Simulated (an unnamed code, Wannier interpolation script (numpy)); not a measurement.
## NiPt: Hall response at cheaper and tighter settings

Aim: repeat the whole chain for NiPt with tighter settings, and see what each step buys.

Calculated with the unnamed code; PBE, plane waves, spinors with spin–orbit coupling; Wannier interpolation.

## Step 1: The structure

Symmetry: R-3m, No. 166, trigonal system. Conventional cell: a = 2.707 Å, b = 2.707 Å, c = 12.689 Å, α = 90.00°, β = 90.00°, γ = 120.00°. Nearest to Ni lie 6 Pt at 2.63 Å and 6 Ni at 2.71 Å. Pt has 6 Ni at 2.63 Å and 6 Pt at 2.71 Å nearest. Farther neighbours are not listed.

The cell is taken from the Materials Project. The cell comes from a database of computed structures and need not be a phase that has been made.

## Step 2: SCF on spinors, the unnamed code

Anomalous and spin Hall currents need spin–orbit coupling here, so the states are spinors from the start. The run fixes the density and the energy scale for the windows of the Wannier step. With the coupling on, the direction of the moments lowers the symmetry and decides which components may be finite. A path through the zone is solved too, as a test for the model.

Starting order: parallel moments, majority spin along (0.00, 0.00, 1.00).

Contents of input.yaml:

```yaml
crystal:
  lattice:
    - [1.3535998424, 0.7815012334, 4.2296453483]
    - [-1.3535998424, 0.7815012334, 4.2296453483]
    - [0.0, -1.5630024668, 4.2296453483]
  atoms:
    - { symbol: Ni, position: [0.0, 0.0, 0.0], spin: 1.0, spin_axis: [0.0, 0.0, 1.0] }
    - { symbol: Pt, position: [0.5, 0.5, 0.5] }
kpoints:
  mp_grid: { grid: [7, 7, 7] }
  band_path:
    path:
      - [0.0, 0.0, 0.0]
      - [0.5, 0.5, 0.5]
      - [0.8105739669, 0.1894260331, 0.5]
      - [0.5, -0.1894260331, 0.1894260331]
      - [0.5, 0.0, 0.0]
      - [0.0, 0.0, 0.0]
    npoints: 15
scf:
  occupations: { method: fermi_dirac, width: 0.05 }
  n_extra_bands: 18
  max_iter: 120
hamiltonian:
  xc: pbe
  pseudopotentials: { kind: nc_fr }
magnetization:
  noncollinear: true
  spin_orbit: true
basis:
  ecutwfc: 930.0
output:
  write_bands: true
  eigenvalues: true
checkpoint:
  write: ck
```

Started as:

```console
dft run input.yaml --threads 2 --pin off --max-ram 5120MiB --backend cpu --events-out ev --progress --plain --runs-dir out
```

Numbers of over 12 decimals in the logs are rounded to 6 here.

Log:

```text
Warning: basis.ecutwfc = 930 eV is below the records' recommended 1333.357926 eV, and the density's cutoff is lower with it unless basis.ecutrho_ratio is high enough to keep the records' density cutoff: compare with a run at a higher cutoff
[...]
k-point 0: bands = [... 32 lower, 19.9950, 20.0542, 20.2387, 20.6104, 20.6312, 20.6485, 20.9313, 21.2115, ... 14 higher]
  k-point 1: bands = [... 32 lower, 19.5029, 19.5983, 19.8577, 20.1138, 20.2543, 20.9132, 23.1123, 23.3244, ... 14 higher]
  k-point 2: bands = [... 32 lower, 19.5002, 19.8746, 19.9334, 20.0817, 20.4155, 20.6843, 25.1331, 25.3308, ... 14 higher]
  k-point 43: bands = [... 32 lower, 19.2751, 19.4433, 19.7842, 19.8158, 19.9497, 20.3930, 20.4181, 20.8998, ... 14 higher]
[key lines of the parts left out:]
SCF converged after 17 iterations
Magnetization: |M| = 0.8665 μB,  M = (-0.0000, +0.0000, +0.8665) μB
Free energy (F): -8123.763973 eV
Fermi energy:    20.797982 eV
```

Elapsed: 60 s, on 2 threads of Arm Neoverse V1, shared host; peak memory 0.56 GiB; 2 min of CPU time.

This step gave:

- Fermi energy: 20.80 eV
- magnetization: 0.8665 μB

The run ends ferromagnetic, in the typed pattern.

The cutoff lies under the one recommended for these potentials, to save time; total energies need not be converged at it.

## Step 3: The Wannier set

Hall sums need up to millions of k-points, far too many to solve directly. Wannier functions carry the Hamiltonian from a coarse mesh to any point. States in the frozen window are kept exactly on the mesh, and the wide outer window gives the s and p orbitals states to project on.

Trial orbitals: Ni 4s, Ni 4p, Ni 3d, Pt 6s, Pt 6p and Pt 5d (36 spinor functions). The windows are counted from the Fermi energy of the run before: outer to 44.0 eV above it, frozen to 2.0 eV.

input.yaml, the sections that differ from step 2:

```yaml
kpoints:
  mp_grid: { grid: [7, 7, 7] }
checkpoint:
  read: ck
  post_process_only: true
output:
  wannier:
    kmesh: [5, 5, 5]
    projections:
      - { species: Ni, l: s, shell: 4 }
      - { species: Ni, l: p, shell: 4 }
      - { species: Ni, l: d, shell: 3 }
      - { species: Pt, l: s, shell: 6 }
      - { species: Pt, l: p, shell: 6 }
      - { species: Pt, l: d, shell: 5 }
    seedname: w
    disentanglement:
      window: [10.79, 64.85]
      frozen_window: [10.79, 22.8]
      conv_tol: 1.0e-07
      mix: 0.5
    minimise: true
    conv_tol: 1.0e-05
    max_iter: 1500
    write_tb: true
    ahc: { kmesh: [20, 20, 20], sigma_tolerance_s_per_cm: 25.0 }
# crystal, scf, hamiltonian, magnetization, basis: as in step 2
```

Log:

```text
[...]
Ni: the file doesn't list 4p, so it is added from the neutral free atom
Pt: the file doesn't list 6p, so it is added from the neutral free atom
[...]
Crystal: 2 atoms, lattice volume = 26.846 Å³
Basis set: ecut = 930 eV, 1743 PW (Γ), FFT grids on a1−a3, a2−a3, a3
Bands: 54, of which v1, the nominal top of the filled ones, is band 36 counted from 1 (35 counted from 0)
[...]
WARN: <dir> 1582 periodic images of 1570 elements of H(R) lie 4.88e-4 to 1.95e-3 Å beyond their element's nearest image, near the 9.77e-4 Å window within which an element is shared among its images; whether they share it moves the interpolated H(k) by 6.0e-2 eV (Frobenius norm, root mean square over the Brillouin zone); at the model's own mesh points H(k) does not change
[key lines of the parts left out:]
Magnetization: |M| = 0.8665 μB,  M = (-0.0000, +0.0000, +0.8665) μB
Free energy (F): -8123.763973 eV
Fermi energy:    20.797982 eV
```

It took 6.6 min on 2 threads; peak memory 1.4 GiB.

Read from the output:

- gauge-invariant spread: 23.38 Å²
- total spread: 29.51 Å²
- line searches of the spread: 95
- subspace iterations: 215
- mean miss of frozen states between mesh points: 0.007598 eV

## Step 4: Interpolation on dense meshes

Now the model is summed over the zone. Several meshes show the convergence; the finer ones use the symmetry of the state to skip equivalent points.

A script picks the subspace from the projections, lowers the spread by a short descent, and takes spin and orbital operators from the orthonormalised projections. Pairs of states closer than 0.02 eV are damped in the spin and orbital sums (the key broadening serves the optics alone). Meshes are rounded to multiples of the Wannier mesh, and the results are averaged over the point group, which imposes its zeros and equalities. The tops of the windows are set anew from the energies on the Wannier mesh. Vectors are given as (σ_yz, σ_zx, σ_xy). The axis is that of the majority spin, which the programs print as a positive magnetization (up less down electrons); the magnetic moment of electrons points against their spin, so papers that count along it give the other sign.

Contents of berry.in:

```
seed = w
model = projections
fermi_energy = 20.79798
temperature = 300
threads = 2
electrons = 20
moments = -0.000 -0.000 0.684  -0.000 -0.000 0.177
meshes = 15 15 15  30 30 30  45 45 45
reduce_mesh = true
outer_window = 10.79 63.61
frozen_window = 10.79 22.80
subspace_iterations = 15
spread_steps = 150
start = atomic
broadening = 0.05
plane = -0.0 -0.5 -0.5  0 1 0  0 0 1
plane_points = 61
node_window = 0.2
node_mesh = 14
tight_binding_limit = true
bands_file = bands.tsv
path = 0 0 0  0.5 0.5 0.5  0.81057397 0.18942603 0.5  0.5 -0.18942603 0.18942603  0.5 0 -0  0 0 0
check_window = 1.5
```

Started as:

```console
python berry.py berry.in
```

Log:

```text
Wannier interpolation of Berry-phase quantities

 bands 86, functions 36, k-points 125 (5 5 5), neighbours 8
 states in the outer window: 62 to 69; frozen: 20 to 24
 subspace: Omega_I = 23.8487 A^2 after 15 iterations; least singular value of the projections 5.82e-02; spread descent 63 steps; share on the trial orbitals 0.9896
 total spread 38.6647 A^2
   n      centre (A)                     spread (A^2)
   1    0.0000    0.0000    0.0000     1.3063
   2    0.0000    0.0000    0.0000     1.3092
   3    0.0000    0.0000    0.0000     1.6288
   4    0.0000    0.0000    0.0000     1.6412
   5    0.0000    0.0000    0.0000     1.5154
   6    0.0000    0.0000    0.0000     1.5276
[...]
sums are averaged over 12 operations of the point group (6 with time reversal)
 Fermi level of the model for 20 electrons at 300 K: 20.7670 eV (-31 meV from the typed one)

 bands on the path within 1.5 eV of the Fermi level: miss against the run's own, r.m.s. 10.8 meV, largest 144 meV (1189 levels)
 model ready after 23 s

 anomalous Hall conductivity at the Fermi level (S/cm)
   mesh            T = 0: yz          zx          xy    |  T: yz          zx          xy       seconds   points summed
   15   15   15          0.0         0.0       528.7  |         0.0         0.0       448.0       5.2      3375
   30   30   30          0.0         0.0       245.0  |         0.0         0.0       486.5       6.0      4000
   45   45   45          0.0         0.0       204.4  |         0.0         0.0       386.0      15.5     10625
 mesh 15 15 15: spin Hall z:xy x:yz y:zx    1666.7    2224.1     809.0; orbital     997.8    1055.5    1226.3; Nernst   0.000   0.000  -1.633
 mesh 30 30 30: spin Hall z:xy x:yz y:zx    1742.3    2207.5     792.1; orbital    1282.6    1022.5    1184.0; Nernst   0.000   0.000   0.535
 mesh 45 45 45: spin Hall z:xy x:yz y:zx    1770.4    2297.7     798.4; orbital    1223.3    1084.8    1274.4; Nernst   0.000   0.000  -0.727
 without the off-diagonal position elements, mesh 30 30 30, at T:         0.0         0.0       490.9
 largest part removed by the averaging on the shifted mesh 15 15 15 (noise of model and mesh): ahc 111, shc 188, ohc 297

 at the Fermi level, T = 300 K: states below 20.006, density of states 3.277 /eV a cell
 anomalous Nernst conductivity yz zx xy (A/(m K)):     0.000     0.000    -0.727
 plasma energies xx yy zz (eV):    5.980    5.980    4.922
 spin moment of the model (muB):    0.000    0.000    0.962
 orbital moment about the atoms (muB):   0.0000   0.0000   0.1018
 spin Hall conductivity ((hbar/e) S/cm); rows current, columns field
   x      -241.8        0.0        0.0
             0.0      241.8     2297.7
             0.0     -798.4        0.0
   y         0.0      241.8    -2297.7
           241.8        0.0        0.0
           798.4        0.0        0.0
   z         0.0     1770.4        0.0
         -1770.4        0.0        0.0
             0.0        0.0        0.0
 orbital (atom-centred) Hall conductivity ((hbar/e) S/cm); rows current, columns field
   x      -449.1        0.0        0.0
             0.0      449.1     1084.8
             0.0    -1274.4        0.0
   y         0.0      449.1    -1084.8
           449.1        0.0        0.0
          1274.4        0.0        0.0
   z         0.0     1223.3        0.0
         -1223.3        0.0        0.0
             0.0        0.0        0.0
[...]
curvature map on 61 x 61 points: largest |Omega| x y z (A^2)      270.4      170.7      258.0

 touching points of neighbouring bands within 0.2 eV: 40 found (18 s; the search isn't exhaustive)
    k (fractional)              lower band  E-EF (eV)  Chern number
   0.0188   0.0188   0.0188       21      -0.138       +1
  -0.3777   0.1850   0.1851       18      -0.039 line or unresolved
   0.1850  -0.3777   0.1851       18      -0.039 line or unresolved
   0.1852   0.1852  -0.3776       18      -0.039 line or unresolved
   0.0069   0.0069   0.0097       20      -0.163 line or unresolved
  -0.1850   0.3777  -0.1851       18      -0.039 line or unresolved
   0.3777  -0.1850  -0.1851       18      -0.039 line or unresolved
  -0.1852  -0.1852   0.3776       18      -0.039 line or unresolved
   0.3951  -0.0205  -0.0205       19       0.013       +1
  -0.0205   0.3951  -0.0205       19       0.013       +1
   0.0205  -0.3951   0.0205       19       0.013       -1
  -0.3951   0.0205   0.0205       19       0.013       -1
  -0.3191   0.0412   0.0413       21      -0.002       +1
   0.0412  -0.3191   0.0413       21      -0.002       +1
   0.0412   0.0412  -0.3190       21      -0.003       +1
   0.0204   0.0204  -0.3952       19       0.013 line or unresolved
  -0.0412  -0.0412   0.3190       21      -0.003       -1
   0.3191  -0.0412  -0.0413       21      -0.002       -1
  -0.0412   0.3191  -0.0413       21      -0.002       -1
   0.0546   0.4621   0.3708       20       0.097 line or unresolved
   0.4621   0.0546   0.3708       20       0.097 line or unresolved
   0.4621   0.3708   0.0546       20       0.097 line or unresolved
  -0.0204  -0.0204   0.3952       19       0.013 line or unresolved
  -0.1131   0.3609   0.3906       16      -0.192       -1
   0.3609  -0.1131   0.3906       16      -0.192       -1
   0.3608   0.3906  -0.1131       16      -0.193       -1
   0.2415  -0.2998  -0.3454       18      -0.049       -1
  -0.2998   0.2415  -0.3454       18      -0.049       -1
  -0.3000  -0.3453   0.2416       18      -0.049       -1
  -0.3453  -0.3000   0.2416       18      -0.049       -1
  -0.3454   0.2415  -0.3001       18      -0.049       -1
   0.2415  -0.3454  -0.3001       18      -0.049       -1
   0.0748  -0.2966  -0.0768       21       0.126 line or unresolved
  -0.2966   0.0748  -0.0768       21       0.126 line or unresolved
   0.0746  -0.0774  -0.2969       21       0.126 line or unresolved
  -0.0774   0.0746  -0.2969       21       0.126 line or unresolved
  -0.0775  -0.2970   0.0747       21       0.127 line or unresolved
  -0.2970  -0.0775   0.0747       21       0.127 line or unresolved
   0.1580  -0.2977  -0.2976       18       0.026       +1
  -0.2977   0.1580  -0.2976       18       0.026       +1

 done after 78 s
```

Elapsed: 79 s, on 2 threads; peak memory 0.6 GiB.

Counting electrons on the dense mesh moves the Fermi energy by -31 meV from the typed one; the mesh and smearing of the self-consistent run and the miss of the model all enter. All sums of the script use the moved value.

The model follows the run's bands within 1.5 eV of the Fermi energy to 11 meV r.m.s. and 144 meV at worst, inside the 50 and 400 meV that were set as limits.

On the meshes from coarse to fine the Hall conductivity along the spin axis at 300 K reads 448, 487 and 386 S/cm. The last step changes it by about 26 %, so the sum is not converged.

On the meshes from coarse to fine the spin Hall component z:xy at 300 K reads 1667, 1742 and 1770 (hbar/e) S/cm. The last step changes it by about 2 %, so at the Fermi energy the sum has settled for this model.

T = 300 K, mesh [45, 45, 45]. Table of anomalous Hall conductivity, xy by shift of the Fermi energy, zero at the neutral filling:

shift of the Fermi energy (eV), anomalous Hall conductivity, xy (S/cm) and a bar from the least value:
```
    -1.50       -782 ################
    -1.40       -567 ##################
    -1.35       -332 ####################
    -1.25       -223 ####################
    -1.20       -527 ##################
    -1.10       -948 ###############
    -1.00       -858 ###############
    -0.95       -443 ###################
    -0.85       -330 ####################
    -0.75      -2720 
    -0.70      -2481 ##
    -0.60      -1377 ###########
    -0.55      -1160 #############
    -0.45      -1131 #############
    -0.35       -853 ###############
    -0.30       -824 ################
    -0.20      -1175 #############
    -0.10       -425 ###################
    -0.05        312 #########################
     0.00        386 #########################
     0.05        373 #########################
     0.10        322 #########################
     0.20        343 #########################
     0.30        629 ###########################
     0.35        851 #############################
     0.45        941 ##############################
     0.55        738 ############################
     0.60        676 ############################
     0.70        506 ##########################
     0.75        412 ##########################
     0.85        278 #########################
     0.95        205 ########################
     1.00        174 ########################
     1.10        144 #######################
     1.20        135 #######################
     1.25        130 #######################
     1.35        121 #######################
     1.40        109 #######################
     1.50         77 #######################
```

T = 300 K, mesh [45, 45, 45]. Table of spin Hall conductivity, z:xy by shift of the Fermi energy, zero at the neutral filling:

| shift of the Fermi energy (eV) | spin Hall conductivity, z:xy ((hbar/e) S/cm) |
| --- | --- |
| -1.50 | -611 |
| -1.35 | -642 |
| -1.20 | -113 |
| -1.05 | 226 |
| -0.95 | 302 |
| -0.80 | 636 |
| -0.65 | 1087 |
| -0.50 | 1446 |
| -0.35 | 1383 |
| -0.20 | 1604 |
| -0.05 | 1796 |
| 0.00 | 1770 |
| 0.05 | 1776 |
| 0.20 | 1922 |
| 0.35 | 1680 |
| 0.50 | 1397 |
| 0.65 | 1113 |
| 0.80 | 766 |
| 0.95 | 609 |
| 1.05 | 536 |
| 1.20 | 455 |
| 1.35 | 391 |
| 1.50 | 360 |

## Step 5: SCF on spinors, the unnamed code

The chain is run anew with the cutoff, the self-consistent mesh, the Wannier mesh and the top of the frozen window raised together, so their effects aren't told apart.

Starting order: parallel moments, majority spin along (0.00, 0.00, 1.00).

input.yaml, the sections that differ from step 3:

```yaml
kpoints:
  mp_grid: { grid: [9, 9, 9] }
  band_path:
    path:
      - [0.0, 0.0, 0.0]
      - [0.5, 0.5, 0.5]
      - [0.8105739669, 0.1894260331, 0.5]
      - [0.5, -0.1894260331, 0.1894260331]
      - [0.5, 0.0, 0.0]
      - [0.0, 0.0, 0.0]
    npoints: 15
basis:
  ecutwfc: 1070.0
output:
  write_bands: true
  eigenvalues: true
checkpoint:
  write: ck
# crystal, scf, hamiltonian, magnetization: as in step 3
```

Started as:

```console
dft run input.yaml --threads 2 --pin off --max-ram 5120MiB --backend cpu --events-out ev --progress --plain --runs-dir out
```

Log:

```text
[...]
Crystal: 2 atoms, lattice volume = 26.846 Å³
Basis set: ecut = 1070 eV, 2117 PW (Γ), FFT grids on a1−a3, a2−a3, a3
Bands: 54, of which v1, the nominal top of the filled ones, is band 36 counted from 1 (35 counted from 0)
Symmetry: 6 space group operations + 6 with time reversal
[...]
k-points: 85 of 729 (time reversal used)
[...]
k-point 0: bands = [... 32 lower, 19.9943, 20.0558, 20.2044, 20.6075, 20.6092, 20.6411, 20.9518, 21.2349, ... 14 higher]
  k-point 1: bands = [... 32 lower, 19.5343, 19.6665, 19.9123, 20.0851, 20.2903, 20.9867, 22.5240, 22.7697, ... 14 higher]
  k-point 2: bands = [... 32 lower, 19.3773, 19.6609, 19.8477, 19.9972, 20.2690, 20.7718, 24.3548, 24.5825, ... 14 higher]
  k-point 84: bands = [... 32 lower, 19.2844, 19.4769, 19.6892, 19.7382, 19.8856, 20.1668, 20.3418, 20.6742, ... 14 higher]
[key lines of the parts left out:]
SCF converged after 18 iterations
Magnetization: |M| = 0.9494 μB,  M = (-0.0000, +0.0000, +0.9494) μB
Free energy (F): -8124.890913 eV
Fermi energy:    20.762048 eV
```

It took 1.8 min on 2 threads; peak memory 0.82 GiB; 3.5 min of CPU time.

This step gave:

```
Fermi energy  : 20.76 eV
magnetization : 0.9494 μB
```

The run ends ferromagnetic, in the typed pattern.

Against the run before, the free energy moves by -563 meV an atom.

## Step 6: Wannier functions

The Wannier step is made anew for this run.

Trial orbitals: Ni 4s, Ni 4p, Ni 3d, Pt 6s, Pt 6p and Pt 5d (36 spinor functions). The windows are counted from the Fermi energy of the run before: outer to 44.0 eV above it, frozen to 3.0 eV.

input.yaml, the sections that differ from step 5:

```yaml
kpoints:
  mp_grid: { grid: [9, 9, 9] }
checkpoint:
  read: ck
  post_process_only: true
output:
  wannier:
    kmesh: [6, 6, 6]
    projections:
      - { species: Ni, l: s, shell: 4 }
      - { species: Ni, l: p, shell: 4 }
      - { species: Ni, l: d, shell: 3 }
      - { species: Pt, l: s, shell: 6 }
      - { species: Pt, l: p, shell: 6 }
      - { species: Pt, l: d, shell: 5 }
    seedname: w
    disentanglement:
      window: [10.8, 64.81]
      frozen_window: [10.8, 23.76]
      conv_tol: 1.0e-07
      mix: 1.0
    minimise: true
    conv_tol: 1.0e-05
    max_iter: 1500
    write_tb: true
    ahc: { kmesh: [18, 18, 18], sigma_tolerance_s_per_cm: 25.0 }
# crystal, scf, hamiltonian, magnetization, basis: as in step 5
```

Log:

```text
[...]
Ni: the file doesn't list 4p, so it is added from the neutral free atom
Pt: the file doesn't list 6p, so it is added from the neutral free atom
[...]
Crystal: 2 atoms, lattice volume = 26.846 Å³
Basis set: ecut = 1070 eV, 2117 PW (Γ), FFT grids on a1−a3, a2−a3, a3
Bands: 54, of which v1, the nominal top of the filled ones, is band 36 counted from 1 (35 counted from 0)
[...]
k-point 0: bands = [... 32 lower, 19.9943, 20.0558, 20.2044, 20.6075, 20.6092, 20.6411, 20.9518, 21.2349, ... 14 higher]
  k-point 1: bands = [... 32 lower, 19.5343, 19.6665, 19.9123, 20.0851, 20.2903, 20.9867, 22.5240, 22.7697, ... 14 higher]
  k-point 2: bands = [... 32 lower, 19.3773, 19.6609, 19.8477, 19.9972, 20.2690, 20.7718, 24.3548, 24.5825, ... 14 higher]
  k-point 84: bands = [... 32 lower, 19.2844, 19.4769, 19.6892, 19.7382, 19.8856, 20.1668, 20.3418, 20.6742, ... 14 higher]
[...]
[key lines of the parts left out:]
Magnetization: |M| = 0.9494 μB,  M = (-0.0000, +0.0000, +0.9494) μB
Free energy (F): -8124.890913 eV
Fermi energy:    20.762048 eV
```

It took 21 min on 2 threads; peak memory 3 GiB.

This step gave:

```yaml
gauge_invariant_spread: 24.11 Å²
total_spread: 30.30 Å²
line_searches_of_the_spread: 72
subspace_iterations: 156
mean_miss_of_frozen_states_between_mesh_points: 0.004528 eV
```

The run warns that some states missed the solver's threshold; the test on the path below shows whether that reached the model.

[end of part 1 of 2]

[Logs and program files are shortened in this print: banners, set-up blocks, solver, clock and traceback lines can be left out without a mark of their own.]

[Logs are printed without paths, hosts, clocks, repeated set-up lines and the standing remarks that a program may print on its own settings, such as how far it seeks lower states.]

[Hosts, paths, dates, database ids (printed as entryN), source tags and the programs' standing remarks are cut or masked in the printed files.]

[Where a cell is said to come from a database of computed structures, the database is the Materials Project.]

[Lattice constants of own cells that a recipe calls measured were typed without a cited source.]
